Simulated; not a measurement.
**GdCoC2: which magnetic order is lowest**

A self-consistent run ends on one state, which hangs on the start. Several orders of GdCoC2 are therefore started and their energies compared.

Program: an electronic-structure code. Level of theory: LDA with U = 3.6 eV on Gd f; plane-wave spin-polarised DFT, collinear, default PAW files, self-consistent single point. Results are calculated unless marked as measured.

## 1. Set-up

Symmetry: Amm2, No. 38, orthorhombic system. The conventional cell has a = 3.643 Å, b = 4.484 Å, c = 6.004 Å, α = 90.00°, β = 90.00°, γ = 90.00°. Nearest to Gd lie 8 C at 2.66 to 2.68 Å and 6 Co at 2.94 to 2.97 Å. Nearest to Co lie 4 C at 1.93 to 1.97 Å and 6 Gd at 2.94 to 2.97 Å. C has 1 C at 1.37 Å and 2 Co at 1.93 to 1.97 Å and 4 Gd at 2.66 to 2.68 Å nearest. Farther neighbours are not listed.

## 2. Order 1, typed as ferro ++

A self-consistent run from these starting moments shows which magnetic state they lead to.

All moments start parallel, the simplest order.

The input, input.yaml:

```yaml
crystal:
  lattice:
    - [3.64299258, 0.0, 0.0]
    - [0.0, 2.241891455, 3.00195004]
    - [0.0, -2.241891455, 3.00195004]
  atoms:
    - { symbol: Gd, position: [0.0, 0.00388472, 0.00388472], spin: 7.0 }
    - { symbol: Co, position: [0.5, 0.38828412, 0.38828412], spin: 2.0 }
    - { symbol: C, position: [0.5, 0.84968538, 0.54313322] }
    - { symbol: C, position: [0.5, 0.54313322, 0.84968538] }
magnetization:
  spin_polarized: true
kpoints:
  mp_grid: { grid: [12, 12, 12] }
hamiltonian:
  xc: lda
  hubbard: { sites: [{ species: Gd, l: f, u_eff: 3.6 }] }
scf:
  occupations: { method: fermi_dirac, width: 0.1 }
  lower_state_search: "off"
checkpoint:
  write: ground.run
  compress: false
  write_wavefunctions: false
  write_every: 100000
output:
  write_density: true
  write_potential: true
  elf: true
  volumetric_format: npy
```

Run with:

```bash
$ dft run input.yaml --threads 2 --pin off --max-ram 5120MiB --backend cpu --events-out ev --progress --plain --runs-dir out
```

Numbers of over 12 decimals in the logs are rounded to 6 here.

What it wrote:

```text
Gd: projections on atomic orbitals take those of the free atom [Kr 4d10] 4f7 5s2 5p6 5d1 6s2, of charge +0.00 (hamiltonian.pseudopotentials.projection_atoms); the dataset's partial waves leave at most 2.5e-4 of an orbital's norm unspanned inside its sphere
Co: projections on atomic orbitals take those of the free atom [Ne] 3s2 3p6 3d7 4s2, of charge +0.00 (hamiltonian.pseudopotentials.projection_atoms); the dataset's partial waves leave at most 1.4e-6 of an orbital's norm unspanned inside its sphere
C: projections on atomic orbitals take those of the free atom [He] 2s2 2p2, of charge +0.00 (hamiltonian.pseudopotentials.projection_atoms); the dataset's partial waves leave at most 3.7e-9 of an orbital's norm unspanned inside its sphere
Engine: dft, aarch64-unknown-linux-gnu
Pseudopotentials: kind: paw
Pseudopotential: Gd, paw, valence charge 18, recommended cutoff 420 eV (normal), Gd.paw
Pseudopotential: Co, paw, valence charge 17, recommended cutoff 420 eV (normal), Co.paw
Pseudopotential: C, paw, valence charge 4, recommended cutoff 420 eV (normal), C.paw
Functional definition: SPW92
  exchange = slater_x
  correlation = pw_c
Crystal: 4 atoms, lattice volume = 49.035 Å³
Basis set: ecut = 420 eV, 977 PW (Γ)
Bands: 32, of which v1, the nominal top of the filled ones, is band 22 counted from 1 (21 counted from 0)
Symmetry: 4 space group operations
Space group: Amm2 (ITA 38), of the structure as read, at distance tolerance 3.7e-5 Å
Magnetic group: BNS 38.187 (UNI 285), of the structure as read, at distance tolerance 3.7e-5 Å
k-points: 301 of 1728 (time reversal used)
Non-local potential: Gd, projectors of the file, l = 0: 3, l = 1: 2, l = 2: 2, l = 3: 3
Non-local potential: Co, projectors of the file, l = 0: 3, l = 1: 2, l = 2: 3, l = 3: 1
Non-local potential: C, projectors of the file, l = 0: 2, l = 1: 2, l = 2: 1
PAW form: soft (Blöchl's): semilocal exchange-correlation on the pseudo side does not see the compensation charge
PAW frozen core: Gd, regenerated for the run's functional, and the local potential with it (the file was generated under x = pbe(κ = 0.804, μ = 0.219515), c = pbe(β = 0.066725))
PAW frozen core: Co, regenerated for the run's functional, and the local potential with it (the file was generated under x = pbe(κ = 0.804, μ = 0.219515), c = pbe(β = 0.066725))
PAW frozen core: C, regenerated for the run's functional, and the local potential with it (the file was generated under x = pbe(κ = 0.804, μ = 0.219515), c = pbe(β = 0.066725))
PAW one-centre angular grid: Gd, 590 points (default); XC on 64 Gauss nodes
PAW one-centre angular grid: Co, 590 points (default); XC on 64 Gauss nodes
PAW one-centre angular grid: C, 110 points (default); XC on 64 Gauss nodes
Initial density: superposition of atomic densities (chi_scale 0.1, normalization cell, long waves kept (reshape's long-wave potential 0.00 eV rms))
Starting moments: Σ|m| = 9 μB on 2 of 4 sites
Initial wavefunctions: pseudopotential atomic-orbital guess
Functional: x = slater, c = lda
SCF iter   1: F=—  HF=-14674.955057 eV  |F-HF|=—  |Δ(HF+E_count)|=         —  Δρ=2.50e-1 (↑2.50e-1 ↓2.18e-1)  dr2=1.75e1  dr2_m=1.94e1  M=8.248 μB ∫|m|=8.465 μB  β_m=0.30  ethr=3.10e-3  ⟨swp⟩=5.8  Hψ=69387  notcnv=0
preconditioner: auto → Kerker (q_TF=auto, 2.669 Å⁻¹)  [metal: Δε(μ)=0.003 eV  Ē_g=11.140 eV  σ=0.100 eV  W_gap=0.01  n_scr=16 (ndim 8)  ℏωp=30.5 eV  f_vac=0.000  D(μ)=3.35/eV (n_scr^D=36)]
spin=Collinear: Kerker preconditioning applied to the charge; magnetization (m = ρ↑ − ρ↓) channel mixes plain (no charge-response kernel on spin).
SCF iter   2: F=—  HF=-14676.410600 eV  |F-HF|=—  |Δ(HF+E_count)|=    1.46e0  Δρ=2.49e-1 (↑1.48e-1 ↓2.49e-1)  dr2=1.34e1  dr2_m=1.48e1  M=7.333 μB ∫|m|=7.599 μB  β_m=0.30  ethr=3.10e-3  ⟨swp⟩=3.0  Hψ=45689  notcnv=0  defer=399
SCF iter   3: F=—  HF=-14676.173867 eV  |F-HF|=—  |Δ(HF+E_count)|=   2.37e-1  Δρ=1.35e-1 (↑1.15e-1 ↓1.35e-1)  dr2=8.00e-1  dr2_m=6.85e0  M=7.560 μB ∫|m|=7.764 μB  β_m=0.30  ethr=3.10e-3  ⟨swp⟩=2.9  Hψ=42222  notcnv=0  defer=1436
SCF iter   4: F=—  HF=-14676.559302 eV  |F-HF|=—  |Δ(HF+E_count)|=   3.85e-1  Δρ=9.37e-2 (↑9.37e-2 ↓8.92e-2)  dr2=1.12e-1  dr2_m=3.73e0  M=7.526 μB ∫|m|=7.710 μB  β_m=0.30  ethr=1.86e-3  ⟨swp⟩=2.7  Hψ=37713  notcnv=0  defer=846
SCF iter   5: F=—  HF=-14676.765751 eV  |F-HF|=—  |Δ(HF+E_count)|=   2.06e-1  Δρ=7.39e-2 (↑6.52e-2 ↓7.39e-2)  dr2=1.87e-1  dr2_m=2.15e0  M=7.428 μB ∫|m|=7.603 μB  β_m=0.30  ethr=2.60e-4  ⟨swp⟩=3.0  Hψ=37259  notcnv=0  defer=648
SCF iter   6: F=—  HF=-14676.868616 eV  |F-HF|=—  |Δ(HF+E_count)|=   1.03e-1  Δρ=5.19e-2 (↑4.90e-2 ↓5.19e-2)  dr2=1.72e-2  dr2_m=1.14e0  M=7.403 μB ∫|m|=7.565 μB  β_m=0.30  ethr=2.60e-4  ⟨swp⟩=2.5  Hψ=38679  notcnv=0  defer=530
SCF iter   7: F=—  HF=-14676.932936 eV  |F-HF|=—  |Δ(HF+E_count)|=   6.43e-2  Δρ=3.92e-2 (↑3.92e-2 ↓3.73e-2)  dr2=2.86e-3  dr2_m=6.56e-1  M=7.352 μB ∫|m|=7.504 μB  β_m=0.30  ethr=4.00e-5  ⟨swp⟩=2.1  Hψ=36285  notcnv=0  defer=527
Mixer restart at iter 7: flushing history
spin-set hold released at iteration 7 (site moments contracting): the magnetisation degrees of freedom join the quasi-Newton model from the next iteration; the mixer history was flushed
SCF iter   8: F=—  HF=-14676.972964 eV  |F-HF|=—  |Δ(HF+E_count)|=   4.00e-2  Δρ=3.02e-2 (↑3.02e-2 ↓2.84e-2)  dr2=2.68e-3  dr2_m=3.86e-1  M=7.307 μB ∫|m|=7.451 μB  β_m=0.65  ethr=6.64e-6  ⟨swp⟩=2.0  Hψ=34909  notcnv=0  defer=525
SCF iter   9: F=—  HF=-14677.037768 eV  |F-HF|=—  |Δ(HF+E_count)|=   6.48e-2  Δρ=1.48e-2 (↑3.13e-3 ↓1.48e-2)  dr2=5.36e-2  dr2_m=3.51e-2  M=7.134 μB ∫|m|=7.244 μB  β_m=0.82  ethr=6.24e-6  ⟨swp⟩=2.5  Hψ=37620  notcnv=0  defer=525
SCF iter  10: F=—  HF=-14677.086332 eV  |F-HF|=—  |Δ(HF+E_count)|=   4.86e-2  Δρ=2.61e-2 (↑2.61e-2 ↓1.65e-2)  dr2=6.36e-1  dr2_m=1.09e-2  M=7.105 μB ∫|m|=7.205 μB  β_m=0.63  ethr=6.24e-6  ⟨swp⟩=3.2  Hψ=45558  notcnv=0  defer=539  recentre
SCF iter  11: F=—  HF=-14677.043047 eV  |F-HF|=—  |Δ(HF+E_count)|=   4.33e-2  Δρ=1.58e-3 (↑1.16e-3 ↓1.58e-3)  dr2=1.20e-3  dr2_m=5.21e-4  M=7.023 μB ∫|m|=7.195 μB  β_m=0.60  ethr=6.24e-6  ⟨swp⟩=2.7  Hψ=43820  notcnv=0  defer=524
SCF iter  12: F=—  HF=-14677.042857 eV  |F-HF|=—  |Δ(HF+E_count)|=   1.89e-4  Δρ=6.41e-4 (↑6.41e-4 ↓1.98e-4)  dr2=2.06e-4  dr2_m=5.25e-5  M=7.014 μB ∫|m|=7.212 μB  β_m=0.53  ethr=2.79e-6  ⟨swp⟩=2.0  Hψ=33654  notcnv=0  defer=499
SCF iter  13: F=—  HF=-14677.042803 eV  |F-HF|=—  |Δ(HF+E_count)|=   5.37e-5  Δρ=3.37e-4 (↑3.37e-4 ↓1.89e-4)  dr2=9.52e-5  dr2_m=9.12e-6  M=7.012 μB ∫|m|=7.216 μB  β_m=0.76  ethr=4.79e-7  ⟨swp⟩=2.0  Hψ=23660  notcnv=0  defer=499
SCF iter  14: F=—  HF=-14677.042811 eV  |F-HF|=—  |Δ(HF+E_count)|=   7.34e-6  Δρ=1.70e-4 (↑1.22e-4 ↓1.70e-4)  dr2=3.56e-5  dr2_m=3.31e-7  M=7.010 μB ∫|m|=7.222 μB  β_m=0.69  ethr=2.21e-7  ⟨swp⟩=2.4  Hψ=25184  notcnv=0  defer=499
SCF iter  15: F=—  HF=-14677.042808 eV  |F-HF|=—  |Δ(HF+E_count)|=   2.47e-6  Δρ=4.83e-5 (↑4.83e-5 ↓3.55e-5)  dr2=2.28e-6  dr2_m=2.60e-8  M=7.011 μB ∫|m|=7.221 μB  β_m=0.85  ethr=8.28e-8  ⟨swp⟩=1.5  Hψ=19333  notcnv=0  defer=499
SCF iter  16: F=—  HF=-14677.042808 eV  |F-HF|=—  |Δ(HF+E_count)|=   6.47e-8  Δρ=1.41e-5 (↑4.32e-6 ↓1.41e-5)  dr2=1.02e-7  dr2_m=1.74e-8  M=7.011 μB ∫|m|=7.221 μB  β_m=0.87  ethr=2.33e-10  ⟨swp⟩=7.0  Hψ=66255  notcnv=0
SCF iter  17: F=-14677.042808 eV  HF=-14677.042808 eV  |F-HF|=8.23e-8  |Δ(HF+E_count)|=   2.73e-9  Δρ=8.73e-6 (↑8.73e-6 ↓6.76e-6)  dr2=9.62e-8  dr2_m=5.39e-10  M=7.011 μB ∫|m|=7.221 μB  ethr=2.33e-10  ⟨swp⟩=2.4  Hψ=35558  notcnv=0
SCF 1 converged in 17 iterations: F = -14677.042808 eV  dr2 = 9.62e-8
  greatest PAW one-centre occupation: 1.001 electrons in one spin orbital (limit 2), on the Co atom at site 1 (counted from 0), in its partial waves of l = 1
SCF converged after 17 iterations
Magnetization: 7.0110 μB (25.0055 up, 17.9945 down)
Absolute magnetization: 7.2213 μB (∫|ρ↑−ρ↓|, with the PAW one-centre terms)
Spin contamination: 0.0961 ħ² per cell (⟨S²⟩ above its minimum at these occupations)
Per-site moments (μB) at R_I (Å): [(6.947509, 1.096881), (-0.062103, 0.798162), (-0.00965449, 0.566987), (-0.00965449, 0.566987)]
Free energy (F): -14677.042808 eV
Harris-Foulkes:  -14677.042808 eV  (|F-HF|=8.23e-8)
Internal energy: -14676.990240 eV  (E = F + TS)
E sigma→0 (E₀):  -14677.016524 eV
Entropy (-TS):   -0.052568 eV (-13.142 meV/atom)
Fermi energy:    15.088111 eV
--- Per-component energies (eV) ---
  E_band       = -233.794932
  E_kinetic    = 1041.479094
  E_local      = -5467.108098  (includes V_loc(G=0)·N_el)
  E_nonlocal   = 807.208787
  E_hartree    = 2293.662488
  E_xc         = -487.429768
  E_vxc        = -579.709710  (∫ρ·V_xc dr)
  E_hubbard    = 0.128454  (on-site DFT+U / exact-exchange correction)
  E_vhub       = -12.443325  (the Hubbard potential's part of the band-sum identity)
  E_paw        = -7879.611364  (= ΣΔE_a)
  E_vpaw       = -610.569868  (= ΣTr[D̂ρ^β])
  E_aug_tail   = 0.000055  (compensation charges beyond the density's cutoff)
  E_ewald      = -4987.142836
  E_core_change = 1.822949  (= ΣΔE_core)
  E_smearing   = -0.052568  (= −TS)
  E_closure    = 0.000000  (closes the sum)
  Σ components = -14677.042808   (vs F -14677.042808, Δ=0.00e0)
--- Band table (eV; the first three rows and the last of 602) ---
  k-point 0 ↑: bands = [... 18 lower, 10.6798, 11.6659, 12.1335, 13.5428, 13.8755, 13.8776, 14.9115, 15.9879, ... 6 higher]
  k-point 1 ↑: bands = [... 18 lower, 10.7566, 11.5950, 12.1943, 13.5445, 13.7301, 13.8583, 14.8322, 15.9659, ... 6 higher]
  k-point 2 ↑: bands = [... 18 lower, 10.9371, 11.4022, 12.3539, 13.3521, 13.5751, 13.8006, 14.6931, 15.9435, ... 6 higher]
  k-point 300 ↓: bands = [... 18 lower, 15.3423, 17.1187, 17.3277, 17.4349, 17.4726, 17.4727, 17.5205, 17.5964, ... 6 higher]
Occupation matrices written to <dir>
```

Elapsed: 89 s, on 2 threads of Arm Neoverse V2, shared host; peak memory 1.1 GiB.

Reading the cycles: dr2 is the Hartree energy of the density residual (eV), the measure of convergence; HF is the Harris–Foulkes estimate of the energy, which meets the free energy F at convergence.

Site moment by atom:

```
atom  site moment (μB)
 Gd1              6.95
 Co2             -0.06
  C3             -0.01
  C4             -0.01
```

The run ends ferromagnetic, with moments up to 6.95 μB; some typed moments fell under 0.15 μB.

Spin density in the bc plane of the conventional cell at fractional x = 0.500, with atoms of Co and C within 0.2 Å of it.

Ten even steps from '0' (-0.21 e/Å³) to '9' (0.00 e/Å³), each cell a mean:
```
99999987999999
99999830799999
99999964899999
99999998999999
99999999999999
99999999999899
99999999999999
99999999999999
99999999999999
79999999999998
07999999999983
48999999999996
89999999999999
99999999999999
99998999999999
99999999999999
99999999999999
99999999999999
```
Columns run along b (4.5 Å), rows up along c (6.0 Å), edges of the conventional cell, whose origin can differ from the input's. Atoms in or near the plane, at fractional coordinates: Co at (0.00, 0.39), Co at (0.50, 0.89), C at (0.65, 0.20), C at (0.15, 0.70), C at (0.35, 0.20), C at (0.85, 0.70).

Valence density in the bc plane of the conventional cell at fractional x = 0.500, with atoms of Co and C within 0.2 Å of it. It is the smooth field of the valence electrons, not physical close to the nuclei.

Values in e/Å³, 18 rows by 14 columns, each cell a mean:
```
 0  0  0  0  1  2  8 12  4  1  0  0  0  0
 0  0  0  0  1  5 29 44 13  2  0  0  0  0
 0  0  0  1  1  4 19 29  9  2  1  1  0  0
 1  1  1  1  1  1  3  4  2  1  1  1  1  1
 2  2  2  2  1  1  1  1  1  1  1  2  2  2
 2  2  2  2  1  0  0  0  0  1  1  2  2  2
 1  1  2  1  1  0  0  0  0  0  1  1  2  1
 1  1  1  1  0  0  0  0  0  0  1  1  1  1
 2  1  1  0  0  0  0  0  0  0  0  0  1  1
12  4  1  0  0  0  0  0  0  0  0  1  2  8
44 13  2  0  0  0  0  0  0  0  0  1  5 29
29  9  2  1  1  0  0  0  0  0  1  1  4 19
 4  2  1  1  1  1  1  1  1  1  1  1  1  3
 1  1  1  1  2  2  2  2  2  2  2  1  1  1
 0  0  1  1  2  2  2  2  2  2  2  1  0  0
 0  0  0  1  1  2  1  1  1  2  1  1  0  0
 0  0  0  1  1  1  1  1  1  1  1  0  0  0
 0  0  0  0  0  1  1  2  1  1  0  0  0  0
```
Columns run along b (4.5 Å), rows up along c (6.0 Å), edges of the conventional cell, whose origin can differ from the input's. Atoms in or near the plane, at fractional coordinates: Co at (0.00, 0.39), Co at (0.50, 0.89), C at (0.65, 0.20), C at (0.15, 0.70), C at (0.35, 0.20), C at (0.85, 0.70).

ELF in the bc plane of the conventional cell at fractional x = 0.500, with atoms of Co and C within 0.2 Å of it. It is the smooth field of the valence electrons, not physical close to the nuclei.

Ten even steps from '0' (0.05) to '9' (0.96), each cell a mean:
```
00221256412210
12321499721321
45652389623655
76674134227767
85267311158427
84058521377217
76578521378656
35776300157764
22344100024422
64122100022125
97213211232149
96236554565238
42277677667413
11584278526731
13772178405852
13786567657852
01577643577630
00244222234410
```
Columns run along b (4.5 Å), rows up along c (6.0 Å), edges of the conventional cell, whose origin can differ from the input's. Atoms in or near the plane, at fractional coordinates: Co at (0.00, 0.39), Co at (0.50, 0.89), C at (0.65, 0.20), C at (0.15, 0.70), C at (0.35, 0.20), C at (0.85, 0.70).

## 3. Run 2 (antiferro q=(0,1/2,1/2) +−+−)

Wavevectors q are in fractions of the reciprocal vectors of the first cell as typed.

Opposed moments come next; the k mesh has the same density, so that energies compare.

This order needs a doubled cell of 8 atoms.

input.yaml, the sections that differ from step 2:

```yaml
crystal:
  lattice:
    - [3.64299258, 0.0, 0.0]
    - [0.0, 4.48378291, 6.00390008]
    - [0.0, 0.0, 6.00390008]
  atoms:
    - { symbol: Gd, position: [0.0, 0.0, 0.00388472], spin: 7.0 }
    - { symbol: Gd, position: [0.0, 0.5, 0.00388472], spin: -7.0 }
    - { symbol: Co, position: [0.5, 0.0, 0.38828412], spin: 2.0 }
    - { symbol: Co, position: [0.5, 0.5, 0.38828412], spin: -2.0 }
    - { symbol: C, position: [0.5, 0.15327608, 0.54313322] }
    - { symbol: C, position: [0.5, 0.65327608, 0.54313322] }
    - { symbol: C, position: [0.5, 0.84672392, 0.84968538] }
    - { symbol: C, position: [0.5, 0.34672392, 0.84968538] }
kpoints:
  mp_grid: { grid: [12, 6, 12] }
# magnetization, hamiltonian, scf, checkpoint: as in step 2
# output: removed
```

What it wrote:

```text
[...]
Crystal: 8 atoms, lattice volume = 98.070 Å³
Basis set: ecut = 420 eV, 1943 PW (Γ)
Bands: 63, of which v1, the nominal top of the filled ones, is band 43 counted from 1 (42 counted from 0)
Symmetry: 4 space group operations
[...]
k-points: 175 of 864 (time reversal used)
[...]
Starting moments: Σ|m| = 18 μB on 4 of 8 sites
Starting magnetic order: antiferromagnet; a translation exchanges its spin sublattices: spin-degenerate at every k-point
[...]
SCF iter   1: F=—  HF=-29350.383073 eV  |F-HF|=—  |Δ(HF+E_count)|=         —  Δρ=2.35e-1 (↑2.35e-1 ↓2.35e-1)  dr2=3.51e1  dr2_m=3.90e1  M=0.000 μB ∫|m|=17.121 μB  β_m=0.30  ethr=3.10e-3  ⟨swp⟩=5.9  Hψ=39810  notcnv=0  defer=91
[...]
SCF iter  17: F=-29354.081965 eV  HF=-29354.081965 eV  |F-HF|=2.38e-8  |Δ(HF+E_count)|=   2.84e-8  Δρ=3.26e-6 (↑3.26e-6 ↓3.26e-6)  dr2=3.03e-8  dr2_m=1.02e-9  M=0.000 μB ∫|m|=14.279 μB  ethr=1.16e-10  ⟨swp⟩=2.0  Hψ=26600  notcnv=0
SCF 1 converged in 17 iterations: F = -29354.081965 eV  dr2 = 3.03e-8
[...]
SCF converged after 17 iterations
Magnetization: 0.0000 μB (43.0000 up, 43.0000 down)
Absolute magnetization: 14.3089 μB (∫|ρ↑−ρ↓|, with the PAW one-centre terms)
[...]
Per-site moments (μB) at R_I (Å): [(6.943153, 1.096881), (-6.943153, 1.096881), (-0.017073, 0.798162), (0.017073, 0.798162), (0.00110007, 0.566987), (-0.00110007, 0.566987), (0.00110007, 0.566987), (-0.00110007, 0.566987)]
Free energy (F): -29354.081965 eV
[...]
Internal energy: -29353.976294 eV  (E = F + TS)
E sigma→0 (E₀):  -29354.029130 eV
Entropy (-TS):   -0.105670 eV (-13.209 meV/atom)
Fermi energy:    15.086131 eV
[...]
Occupation matrices written to <dir>
```

Run time: 94 s. Hardware: 2 threads; peak memory 1.7 GiB; 3.1 min of CPU time.

Site moment by atom:

```
atom  site moment (μB)
 Gd1              6.94
 Gd2             -6.94
 Co3             -0.02
 Co4              0.02
  C5              0.00
  C6              0.00
  C7              0.00
  C8              0.00
```

The run ends antiferromagnetic, with moments up to 6.94 μB; some typed moments fell under 0.15 μB, 0.456 meV an atom above the first run in free energy.

## 4. Run 3 (antiferro q=(1/2,0,1/2) +−+−)

The density is converged from the given moments; the state reached depends on that start.

The cell is doubled to 8 atoms to hold this order.

This run holds the same structure in another cell (a 3.643 → 7.286 Å, b 7.493 → 3.747 Å, c 6.004 → 5.226 Å, α 36.8 → 78.3°, β 90.0 → 45.8°).

input.yaml, the sections that differ from step 3:

```yaml
crystal:
  lattice:
    - [7.28598516, 0.0, 0.0]
    - [0.0, 2.241891455, 3.00195004]
    - [3.64299258, -2.241891455, 3.00195004]
  atoms:
    - { symbol: Gd, position: [0.99805764, 0.00388472, 0.00388472], spin: 7.0 }
    - { symbol: Gd, position: [0.49805764, 0.00388472, 0.00388472], spin: -7.0 }
    - { symbol: Co, position: [0.05585794, 0.38828412, 0.38828412], spin: 2.0 }
    - { symbol: Co, position: [0.55585794, 0.38828412, 0.38828412], spin: -2.0 }
    - { symbol: C, position: [0.97843339, 0.84968538, 0.54313322] }
    - { symbol: C, position: [0.47843339, 0.84968538, 0.54313322] }
    - { symbol: C, position: [0.82515731, 0.54313322, 0.84968538] }
    - { symbol: C, position: [0.32515731, 0.54313322, 0.84968538] }
kpoints:
  mp_grid: { grid: [6, 12, 12] }
# magnetization, hamiltonian, scf, checkpoint: as in step 3
```

What it wrote:

```text
[...]
Crystal: 8 atoms, lattice volume = 98.070 Å³
Basis set: ecut = 420 eV, 1945 PW (Γ)
Bands: 63, of which v1, the nominal top of the filled ones, is band 43 counted from 1 (42 counted from 0)
Symmetry: 1 space group operations
[...]
k-points: 436 of 864 (time reversal used)
[...]
Starting moments: Σ|m| = 18 μB on 4 of 8 sites
[...]
Free energy (F): -29354.081627 eV
[...]
Internal energy: -29353.974815 eV  (E = F + TS)
E sigma→0 (E₀):  -29354.028221 eV
Entropy (-TS):   -0.106811 eV (-13.351 meV/atom)
Fermi energy:    15.086898 eV
[...]
Occupation matrices written to <dir>
[key lines of the parts left out:]
SCF converged after 19 iterations
Magnetization: 0.0000 μB (43.0000 up, 43.0000 down)
```

Wall time 4.3 min (2 threads); peak memory 3.6 GiB; 8.6 min of CPU time.

Site moment by atom:

```
atom  site moment (μB)
 Gd1              6.94
 Gd2             -6.94
 Co3              0.00
 Co4              0.00
  C5              0.00
  C6              0.00
  C7              0.00
  C8              0.00
```

The run ends antiferromagnetic, with moments up to 6.94 μB; some typed moments fell under 0.15 μB, 0.499 meV an atom above the first run in free energy.

(Continued in part 2 of 2.)

[Logs and program files are shortened in this print: banners, set-up blocks, solver, clock and traceback lines can be left out without a mark of their own.]

[Logs are printed without paths, hosts, clocks, repeated set-up lines and the standing remarks that a program may print on its own settings, such as how far it seeks lower states.]

[Hosts, paths, dates, database ids (printed as entryN), source tags and the programs' standing remarks are cut or masked in the printed files.]

[Where a cell is said to come from a database of computed structures, the database is the Materials Project.]
